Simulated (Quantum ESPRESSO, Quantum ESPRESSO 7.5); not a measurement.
## Ta(100) under a row of overlayers

Which overlayers raise and which lower the work function of Ta(100), and does electronegativity predict it?

Method: plane-wave DFT, PBE, GBRV ultrasoft pseudopotentials, in Quantum ESPRESSO 7.5.

The experiments to compare with:

For Ta (clean (100) face), “Anisotropic work function of elemental crystals” (2019, arxiv:1902.07811) quotes earlier work: work function (clean (100) face) 4.1 eV.

Most raw output is cut from this account.

**1. Set-up**

The cell holds 5 atoms: 5 Ta. Cell: a = 3.310 Å, b = 3.310 Å, c = 22.620 Å, α = 90.0°, β = 90.0°, γ = 90.0°. It derives from Ta. Vacuum lies along c.

This is the clean slab. Each overlayer is one atom a surface cell, set on the hollow site and held there by symmetry.

**2. Relaxation with pw.x, clean face, with nosym = False**

A first try, with the settings that serve most slabs.

Input file clean.relax.try.in:

```
&control
  prefix = 'clean.relax'
  outdir = './out'
  pseudo_dir = './pseudo'
  nstep = 40
  forc_conv_thr = 0.001
  calculation = 'relax'
/
&system
  ibrav = 0
  nat = 5
  ntyp = 1
  ecutwfc = 40
  ecutrho = 200
  occupations = 'smearing'
  smearing = 'mv'
  degauss = 0.02
/
&electrons
  conv_thr = 1e-07
  mixing_beta = 0.4
  electron_maxstep = 120
  mixing_mode = 'local-TF'
/
&ions
/
ATOMIC_SPECIES
  Ta  180.9479  ta_pbe_v1.uspp.F.UPF
CELL_PARAMETERS angstrom
  3.31000000000000 0.00000000000000 0.00000000000000
  0.00000000000000 3.31000000000000 0.00000000000000
  0.00000000000000 0.00000000000000 22.62000000000000
ATOMIC_POSITIONS crystal
  Ta  0.000000000000 0.000000000000 0.353669319187 0 0 0
  Ta  0.500000000000 0.500000000000 0.426834659593 0 0 0
  Ta  0.000000000000 0.000000000000 0.500000000000 0 0 0
  Ta  0.500000000000 0.500000000000 0.573165340407
  Ta  0.000000000000 0.000000000000 0.646330680813
K_POINTS automatic
  8 8 1 0 0 0
```

The run is started by

```console
> OMP_NUM_THREADS=1 mpirun -n 4 pw.x -nk 4 -in clean.relax.try.in > clean.relax.try.out
```

Run time: 72 s. Hardware: 4 MPI ranks of Intel Xeon Platinum 8559C (Emerald Rapids), shared host; peak memory 0.91 GiB.

This try failed: “checkallsym (1): some of the original symmetry operations not satisfied”.

The message: “checkallsym (1): some of the original symmetry operations not satisfied”. The slab starts symmetric, and holding atoms on one side alone breaks that symmetry at the first step; without symmetry the check falls away, at the price of more k points.

**3. Relaxation with pw.x, clean face**

The run is repeated without symmetry.

The upper layers and the overlayer are relaxed in a plain periodic cell; the small field of the images is left in for this step. Atoms flagged 0 0 0 are held.

clean.relax.in is the input of step 2 with these lines changed:

```diff
@@ -17,2 +17,3 @@
   degauss = 0.02
+  nosym = .true.
 /
```

The run is started by

```console
> OMP_NUM_THREADS=1 mpirun -n 4 pw.x -nk 4 -in clean.relax.in > clean.relax.out
```

Elapsed: 9.6 min, on 4 MPI ranks; peak memory 0.99 GiB; 38 min of CPU time.

The steps of the relaxation:

```csv
step,energy less that of the first step (eV),largest force (eV/Å)
1,0.0000,1.4497
2,-0.0694,1.0694
3,-0.1213,0.7282
4,-0.1472,0.2868
5,-0.1493,0.2461
6,-0.1514,0.2173
7,-0.1541,0.1883
8,-0.1574,0.1475
9,-0.1608,0.0826
10,-0.1623,0.0040
11,-0.1623,0.0006
```

The atoms that moved most (Å):

```csv
atom,dx,dy,dz,length
Ta5,0.000,0.000,-0.182,0.182
Ta4,0.000,0.000,0.038,0.038
```

Final coordinates:

```xyz
5
Lattice="3.3100 0.0000 0.0000 0.0000 3.3100 0.0000 0.0000 0.0000 22.6200" Properties=species:S:1:pos:R:3
Ta    0.0000    0.0000    8.0000
Ta    1.6550    1.6550    9.6550
Ta    0.0000    0.0000   11.3100
Ta    1.6550    1.6550   13.0033
Ta    0.0000    0.0000   14.4380
```

The relaxation lowers the energy by 32 meV an atom. On the free atoms the largest force ends at 0.001 eV/Å.

Numbers from this step:

| Item | Value |
| --- | --- |
| free energy | -9648.2118 eV |
| Fermi energy | 4.586 eV |

**4. Self-consistent run, clean face**

Open boundaries by another road: assume_isolated = 'esm' with bc1, the slab centred on z = 0.

Input file clean.esm.in:

```
&control
  prefix = 'clean.esm'
  outdir = './out'
  pseudo_dir = './pseudo'
  calculation = 'scf'
  tprnfor = .true.
/
&system
  ibrav = 0
  nat = 5
  ntyp = 1
  ecutwfc = 40
  ecutrho = 200
  occupations = 'smearing'
  smearing = 'mv'
  degauss = 0.02
  assume_isolated = 'esm'
  esm_bc = 'bc1'
/
&electrons
  conv_thr = 1e-07
  mixing_beta = 0.4
  electron_maxstep = 120
  mixing_mode = 'local-TF'
/
ATOMIC_SPECIES
  Ta  180.9479  ta_pbe_v1.uspp.F.UPF
CELL_PARAMETERS angstrom
  3.31000000000000 0.00000000000000 0.00000000000000
  0.00000000000000 3.31000000000000 0.00000000000000
  0.00000000000000 0.00000000000000 22.62000000000000
ATOMIC_POSITIONS crystal
  Ta  0.000000000000 0.000000000000 -0.142308497400
  Ta  0.500000000000 0.500000000000 -0.069143157000
  Ta  0.000000000000 0.000000000000 0.004022183400
  Ta  0.499999989500 0.500000003700 0.078880649600
  Ta  -0.000000011500 0.000000006400 0.142308497400
K_POINTS automatic
  8 8 1 0 0 0
```

The run is started by

```console
> OMP_NUM_THREADS=1 mpirun -n 4 pw.x -nk 4 -in clean.esm.in > clean.esm.out
```

Run time: 2.3 min. Hardware: 4 MPI ranks; peak memory 0.92 GiB; 9.1 min of CPU time.

Numbers from this step:

| Property | Result |
| --- | --- |
| free energy | -9648.2117 eV |
| Fermi energy | -3.862 eV |
| vacuum line at the lower end of the cell, over the Fermi level | 3.978 eV |
| vacuum line at the upper end of the cell, over the Fermi level | 3.747 eV |

The potential energy, planar mean oscillates, so the rows of the table below give means over windows of 1 Å about each position, cut where the curve ends. Its maxima inside the range that stand out by 2 % of the span (Å: eV): -1.6: -4.87, 0.1: -4.93, 1.7: -4.95. Its minima: -2.5: -6.16, -0.8: -6.17, 0.9: -5.81, 2.5: -8.03.

Electrostatic potential energy of an electron; zero at the Fermi level. Table of potential energy, planar mean by z; means over each step:

```csv
z (Å),"potential energy, planar mean (eV)"
-11,3.98
-10,3.98
-9,3.98
-8,3.98
-7,3.96
-6,3.82
-5,2.79
-4,-2.56
-3,-5.59
-2,-5.45
-1,-5.69
0,-5.24
1,-5.53
2,-6.06
3,-6.39
4,-2.43
5,2.67
6,3.61
7,3.73
8,3.74
9,3.75
10,3.75
11,3.75
```

The vacuum levels are read from the outermost 0.7 Å of the cell on either side.

The run needed 56 iterations to bring the estimated error under 1e-07 Ry; the largest force on any atom, held or free, is 1.53 eV/Å.

Inside the slab this potential holds the local part of the pseudopotentials, which can be repulsive at the nuclei; only its value in the vacuum has a meaning of its own.

**5. Projections on atomic orbitals, clean face**

Projections on atomic orbitals tell which layers and orbitals hold the states near the zero of energy.

Input file clean.pdos.in:

```
&projwfc
  prefix = 'clean.esm'
  outdir = './out'
  filpdos = 'clean.pdos'
  Emin = -11.862
  Emax = 0.138
  DeltaE = 0.1
  ngauss = 0
  degauss = 0.01
/
```

The run is started by

```console
> OMP_NUM_THREADS=1 mpirun -n 4 projwfc.x -in clean.pdos.in > clean.pdos.out
```

It took 2 s on 4 MPI ranks; peak memory 0.26 GiB; 7.3 s of CPU time.

Numbers from this step:

- spilling of the projection: 7.00e-4

Projected DOS an atom over height of the atomic layer and energy from the Fermi level. Columns are the atomic layers from the bottom up.

Values in states/eV, 22 rows by 5 columns, each cell a mean:
```
2.12 0.59 0.73 0.57 2.30
2.54 0.90 0.71 0.61 1.85
1.58 0.92 0.70 0.87 1.29
1.32 0.96 0.92 0.89 1.09
1.69 1.28 1.50 1.19 1.65
1.79 1.56 1.99 1.66 1.78
1.39 1.46 1.25 1.64 1.52
0.78 0.85 0.48 0.73 0.70
0.64 0.84 0.69 0.88 0.71
0.96 1.29 0.97 1.15 0.90
0.78 0.91 0.85 1.04 0.92
0.56 0.82 0.86 0.90 0.64
0.46 0.69 0.73 0.70 0.48
0.16 0.27 0.32 0.27 0.17
0.23 0.33 0.36 0.33 0.23
0.12 0.16 0.17 0.16 0.12
0.11 0.13 0.12 0.12 0.11
0.10 0.17 0.21 0.17 0.10
0.02 0.03 0.04 0.03 0.02
0.05 0.09 0.11 0.09 0.06
0.03 0.05 0.05 0.05 0.03
0.00 0.00 0.00 0.00 0.00
```
Columns: height of the atomic layer (Å) from -3.22 to 3.22 (not evenly spaced); rows upwards: energy from the Fermi level (eV) from -8.00 to 1.00.

The atomic orbitals miss 0.1 % of the occupied states; for empty states the projections can miss much more.

**6. Relaxation with pw.x, F overlayer**

System of this step: Ta(100), 5 layers, one monolayer of F on hollow sites. The cell holds 6 atoms: 5 Ta and 1 F. Cell: a = 3.310 Å, b = 3.310 Å, c = 25.620 Å, α = 90.0°, β = 90.0°, γ = 90.0°. It derives from Ta. Vacuum lies along c.

Input file F.relax.in:

```
&control
  prefix = 'F.relax'
  outdir = './out'
  pseudo_dir = './pseudo'
  nstep = 40
  forc_conv_thr = 0.001
  calculation = 'relax'
/
&system
  ibrav = 0
  nat = 6
  ntyp = 2
  ecutwfc = 40
  ecutrho = 200
  occupations = 'smearing'
  smearing = 'mv'
  degauss = 0.02
/
&electrons
  conv_thr = 1e-07
  mixing_beta = 0.4
  electron_maxstep = 120
  mixing_mode = 'local-TF'
/
&ions
/
ATOMIC_SPECIES
  Ta  180.9479  ta_pbe_v1.uspp.F.UPF
  F   18.9984  f_pbe_v1.4.uspp.F.UPF
CELL_PARAMETERS angstrom
  3.31000000000000 0.00000000000000 0.00000000000000
  0.00000000000000 3.31000000000000 0.00000000000000
  0.00000000000000 0.00000000000000 25.62000000000000
ATOMIC_POSITIONS crystal
  Ta  0.000000000000 0.000000000000 0.323965651835 0 0 0
  Ta  0.500000000000 0.500000000000 0.388563622170 0 0 0
  Ta  0.000000000000 0.000000000000 0.453161592506 0 0 0
  Ta  0.500000000000 0.500000000000 0.517759562842
  Ta  0.000000000000 0.000000000000 0.582357533177
  F   0.500000000000 0.500000000000 0.609957329476
K_POINTS automatic
  8 8 1 0 0 0
```

The run is started by

```console
> OMP_NUM_THREADS=1 mpirun -n 4 pw.x -nk 4 -in F.relax.in > F.relax.out
```

The job ended after 9.5 min (4 MPI ranks; peak memory 1.1 GiB).

Step by step:

```csv
step,energy less that of the first step (eV),largest force (eV/Å)
1,0.0000,1.9972
2,-0.1450,1.7806
3,-0.2854,1.4684
4,-0.4456,0.9938
5,-0.5276,0.5043
6,-0.5351,0.2802
7,-0.5434,0.2429
8,-0.5481,0.2178
9,-0.5510,0.2843
10,-0.5545,0.2984
11,-0.5596,0.2548
12,-0.5642,0.1229
13,-0.5651,0.0472
14,-0.5654,0.0063
```

The atoms that moved most (Å):

```csv
atom,dx,dy,dz,length
F6,0.000,0.000,0.414,0.414
Ta5,0.000,0.000,-0.138,0.138
```

Final coordinates:

```cif
data_structure
_symmetry_space_group_name_H-M 'P 1'
_symmetry_Int_Tables_number 1
_cell_length_a 3.3100
_cell_length_b 3.3100
_cell_length_c 25.6200
_cell_angle_alpha 90.000
_cell_angle_beta 90.000
_cell_angle_gamma 90.000
_cell_volume 280.70
loop_
_atom_site_label
_atom_site_type_symbol
_atom_site_fract_x
_atom_site_fract_y
_atom_site_fract_z
_atom_site_occupancy
Ta1 Ta 0.00000 0.00000 0.32397 1
Ta2 Ta 0.50000 0.50000 0.38856 1
Ta3 Ta 0.00000 0.00000 0.45316 1
Ta4 Ta 0.50000 0.50000 0.51778 1
Ta5 Ta 0.00000 0.00000 0.57697 1
F6 F 0.50000 0.50000 0.62610 1
```

The relaxation lowers the energy by 94 meV an atom. On the free atoms the largest force ends at 0.006 eV/Å.

Read from the output:

| Property | Result |
| --- | --- |
| free energy | -10310.9366 eV |
| Fermi energy | 3.622 eV |

**7. Self-consistent run, F overlayer**

Input file F.esm.in:

```
&control
  prefix = 'F.esm'
  outdir = './out'
  pseudo_dir = './pseudo'
  calculation = 'scf'
  tprnfor = .true.
/
&system
  ibrav = 0
  nat = 6
  ntyp = 2
  ecutwfc = 40
  ecutrho = 200
  occupations = 'smearing'
  smearing = 'mv'
  degauss = 0.02
  assume_isolated = 'esm'
  esm_bc = 'bc1'
/
&electrons
  conv_thr = 1e-07
  mixing_beta = 0.4
  electron_maxstep = 120
  mixing_mode = 'local-TF'
/
ATOMIC_SPECIES
  Ta  180.9479  ta_pbe_v1.uspp.F.UPF
  F   18.9984  f_pbe_v1.4.uspp.F.UPF
CELL_PARAMETERS angstrom
  3.31000000000000 0.00000000000000 0.00000000000000
  0.00000000000000 3.31000000000000 0.00000000000000
  0.00000000000000 0.00000000000000 25.62000000000000
ATOMIC_POSITIONS crystal
  Ta  0.000000000000 0.000000000000 -0.151068153050
  Ta  0.500000000000 0.500000000000 -0.086470182650
  Ta  0.000000000000 0.000000000000 -0.021872212350
  Ta  0.500000000000 0.500000000000 0.042745294950
  Ta  0.000000000000 0.000000000000 0.101936743050
  F   0.500000000000 0.500000000000 0.151068153050
K_POINTS automatic
  8 8 1 0 0 0
```

The run is started by

```console
> OMP_NUM_THREADS=1 mpirun -n 4 pw.x -nk 4 -in F.esm.in > F.esm.out
```

It took 2.4 min on 4 MPI ranks; peak memory 1 GiB.

This step gave:

* free energy: -10310.9356 eV
* Fermi energy: -4.353 eV
* vacuum line at the lower end of the cell, over the Fermi level: 3.995 eV
* vacuum line at the upper end of the cell, over the Fermi level: 4.710 eV

The potential energy, planar mean oscillates, so the rows of the table below give means over windows of 1 Å about each position, cut where the curve ends. Its maxima inside the range that stand out by 2 % of the span (Å: eV): -2.3: -4.87, -0.6: -4.90, 1.0: -4.89, 3.3: -5.29. Its minima: -3.1: -6.14, -1.4: -6.17, 0.2: -6.13, 1.9: -7.58, 3.8: -5.86.

Electrostatic potential energy of an electron; zero at the Fermi level. Table of potential energy, planar mean by z; means over each step:

z (Å), potential energy, planar mean (eV) and a bar from the least value:
```
      -12       3.99 ############################
      -11       3.99 ############################
      -10       3.99 ############################
       -9       3.99 ############################
       -8       3.99 ############################
       -7       3.92 ############################
       -6       3.41 ###########################
       -5      -0.18 #################
       -4      -5.14 #####
       -3      -5.79 ###
       -2      -5.29 ####
       -1      -5.54 ####
        0      -5.65 ###
        1      -5.29 ####
        2      -6.98 
        3      -5.79 ###
        4      -2.84 ###########
        5       4.23 #############################
        6       4.69 ##############################
        7       4.71 ##############################
        8       4.71 ##############################
        9       4.71 ##############################
       10       4.71 ##############################
       11       4.71 ##############################
       12       4.71 ##############################
```

The covered face stands at 4.71 eV against 3.75 eV when clean.

Inside the slab this potential holds the local part of the pseudopotentials, which can be repulsive at the nuclei; only its value in the vacuum has a meaning of its own.

**8. Projections on atomic orbitals, F overlayer**

Input file F.pdos.in:

```
&projwfc
  prefix = 'F.esm'
  outdir = './out'
  filpdos = 'F.pdos'
  Emin = -12.352
  Emax = -0.353
  DeltaE = 0.1
  ngauss = 0
  degauss = 0.01
/
```

The run is started by

```console
> OMP_NUM_THREADS=1 mpirun -n 4 projwfc.x -in F.pdos.in > F.pdos.out
```

The job ended after 2.1 s (4 MPI ranks; peak memory 0.29 GiB; 7.5 s of CPU time).

Numbers from this step:

* spilling of the projection: 9.00e-4

Projected DOS an atom over height of the atomic layer and energy from the Fermi level. Columns are the atomic layers from the bottom up.

Ten even steps from '_' (0.00 states/eV) to '@' (5.06 states/eV), each cell a mean:
```
--....__--__
++......--__
::......--__
::........__
--::::::::__
----==--::__
::::::--::__
..........__
......::..__
..::......__
..::....____
........____
__......____
____________
____________
__________==
________..@@
__________==
________..--
____________
____________
____________
```
Columns: height of the atomic layer (Å) from -3.87 to 3.87 (not evenly spaced); rows upwards: energy from the Fermi level (eV) from -8.00 to 1.00.

The atomic orbitals miss 0.1 % of the occupied states; for empty states the projections can miss much more.

**9. Relaxation with pw.x, Br overlayer**

System of this step: Ta(100), 5 layers, one monolayer of Br on hollow sites. The cell holds 6 atoms: 5 Ta and 1 Br. Its edges and angles: a = 3.310 Å, b = 3.310 Å, c = 25.620 Å, α = 90.0°, β = 90.0°, γ = 90.0°. It derives from Ta. Vacuum lies along c.

Input file Br.relax.in:

```
&control
  prefix = 'Br.relax'
  outdir = './out'
  pseudo_dir = './pseudo'
  nstep = 40
  forc_conv_thr = 0.001
  calculation = 'relax'
/
&system
  ibrav = 0
  nat = 6
  ntyp = 2
  ecutwfc = 40
  ecutrho = 200
  occupations = 'smearing'
  smearing = 'mv'
  degauss = 0.02
/
&electrons
  conv_thr = 1e-07
  mixing_beta = 0.4
  electron_maxstep = 120
  mixing_mode = 'local-TF'
/
&ions
/
ATOMIC_SPECIES
  Ta  180.9479  ta_pbe_v1.uspp.F.UPF
  Br  79.9040  br_pbe_v1.4.uspp.F.UPF
CELL_PARAMETERS angstrom
  3.31000000000000 0.00000000000000 0.00000000000000
  0.00000000000000 3.31000000000000 0.00000000000000
  0.00000000000000 0.00000000000000 25.62000000000000
ATOMIC_POSITIONS crystal
  Ta  0.000000000000 0.000000000000 0.323965651835 0 0 0
  Ta  0.500000000000 0.500000000000 0.388563622170 0 0 0
  Ta  0.000000000000 0.000000000000 0.453161592506 0 0 0
  Ta  0.500000000000 0.500000000000 0.517759562842
  Ta  0.000000000000 0.000000000000 0.582357533177
  Br  0.500000000000 0.500000000000 0.649191794817
K_POINTS automatic
  8 8 1 0 0 0
```

The run is started by

```console
> OMP_NUM_THREADS=1 mpirun -n 4 pw.x -nk 4 -in Br.relax.in > Br.relax.out
```

It took 8.2 min on 4 MPI ranks; peak memory 1.1 GiB; 33 min of CPU time.

The steps of the relaxation:

```csv
step,energy less that of the first step (eV),largest force (eV/Å)
1,0.0000,0.7200
2,-0.0122,0.6127
3,-0.0230,0.4842
4,-0.0339,0.2762
5,-0.0387,0.1666
6,-0.0392,0.1301
7,-0.0396,0.0959
8,-0.0400,0.0471
9,-0.0401,0.0332
10,-0.0402,0.0334
11,-0.0402,0.0327
12,-0.0403,0.0313
13,-0.0403,0.0289
14,-0.0404,0.0250
```

The atoms that moved most (Å):

```csv
atom,dx,dy,dz,length
Ta5,0.000,0.000,-0.096,0.096
Br6,0.000,0.000,0.026,0.026
Ta4,0.000,0.000,-0.007,0.007
```

Final coordinates:

```xyz
6
Lattice="3.3100 0.0000 0.0000 0.0000 3.3100 0.0000 0.0000 0.0000 25.6200" Properties=species:S:1:pos:R:3
Ta    0.0000    0.0000    8.3000
Ta    1.6550    1.6550    9.9550
Ta    0.0000    0.0000   11.6100
Ta    1.6550    1.6550   13.2580
Ta    0.0000    0.0000   14.8236
Br    1.6550    1.6550   16.6581
```

The relaxation lowers the energy by 7 meV an atom. On the free atoms the largest force ends at 0.025 eV/Å.

This step gave:

| Item | Value |
| --- | --- |
| free energy | -10287.4180 eV |
| Fermi energy | 4.482 eV |

**10. Ground state, Br overlayer**

Input file Br.esm.in:

```
&control
  prefix = 'Br.esm'
  outdir = './out'
  pseudo_dir = './pseudo'
  calculation = 'scf'
  tprnfor = .true.
/
&system
  ibrav = 0
  nat = 6
  ntyp = 2
  ecutwfc = 40
  ecutrho = 200
  occupations = 'smearing'
  smearing = 'mv'
  degauss = 0.02
  assume_isolated = 'esm'
  esm_bc = 'bc1'
/
&electrons
  conv_thr = 1e-07
  mixing_beta = 0.4
  electron_maxstep = 120
  mixing_mode = 'local-TF'
/
ATOMIC_SPECIES
  Ta  180.9479  ta_pbe_v1.uspp.F.UPF
  Br  79.9040  br_pbe_v1.4.uspp.F.UPF
CELL_PARAMETERS angstrom
  3.31000000000000 0.00000000000000 0.00000000000000
  0.00000000000000 3.31000000000000 0.00000000000000
  0.00000000000000 0.00000000000000 25.62000000000000
ATOMIC_POSITIONS crystal
  Ta  0.000000000000 0.000000000000 -0.163117319250
  Ta  0.500000000000 0.500000000000 -0.098519348850
  Ta  0.000000000000 0.000000000000 -0.033921378550
  Ta  0.500000000000 0.500000000000 0.030404808150
  Ta  0.000000000000 0.000000000000 0.091510935350
  Br  0.500000000000 0.500000000000 0.163117319250
K_POINTS automatic
  8 8 1 0 0 0
```

The run is started by

```console
> OMP_NUM_THREADS=1 mpirun -n 4 pw.x -nk 4 -in Br.esm.in > Br.esm.out
```

Elapsed: 2.9 min, on 4 MPI ranks; peak memory 1 GiB; 11 min of CPU time.

Numbers from this step:

```
free energy                                                    : -10287.4177 eV
Fermi energy                                                   : -4.032 eV
vacuum line at the lower end of the cell, over the Fermi level : 3.993 eV
vacuum line at the upper end of the cell, over the Fermi level : 4.071 eV
```

The potential energy, planar mean oscillates, so the rows of the table below give means over windows of 1 Å about each position, cut where the curve ends. Its maxima inside the range that stand out by 2 % of the span (Å: eV): -2.5: -4.88, -0.9: -4.92, 0.8: -4.84, 3.3: -4.32, 4.2: 6.57. Its minima: -3.4: -6.15, -1.7: -6.18, 0.0: -6.22, 1.6: -7.03, 3.5: -5.15, 4.8: -2.61.

Electrostatic potential energy of an electron; zero at the Fermi level. Table of potential energy, planar mean by z; means over each step:

z (Å), potential energy, planar mean (eV) and a bar from the least value:
```
      -12       3.99 ##############################
      -11       3.99 ##############################
      -10       3.99 ##############################
       -9       3.99 ##############################
       -8       3.98 ##############################
       -7       3.85 #############################
       -6       2.89 ###########################
       -5      -2.29 ############
       -4      -5.53 ###
       -3      -5.49 ###
       -2      -5.65 ##
       -1      -5.25 ###
        0      -5.82 ##
        1      -5.48 ###
        2      -6.46 
        3      -5.28 ###
        4       1.38 ######################
        5       0.38 ###################
        6       3.80 #############################
        7       4.05 ##############################
        8       4.07 ##############################
        9       4.07 ##############################
       10       4.07 ##############################
       11       4.07 ##############################
       12       4.07 ##############################
```

The covered face stands at 4.07 eV against 3.75 eV when clean.

Inside the slab this potential holds the local part of the pseudopotentials, which can be repulsive at the nuclei; only its value in the vacuum has a meaning of its own.

[end of part 1 of 2]

[Logs are printed without paths, hosts, clocks, repeated set-up lines and the standing remarks that a program may print on its own settings, such as how far it seeks lower states.]

[Hosts, paths, dates, database ids (printed as entryN), source tags and the programs' standing remarks are cut or masked in the printed files.]

[Maps of the electrostatic potential energy from the unnamed code leave out the sawtooth potential of an applied field or a dipole correction, so their vacuum need not be flat; planar profiles and work functions include it.]
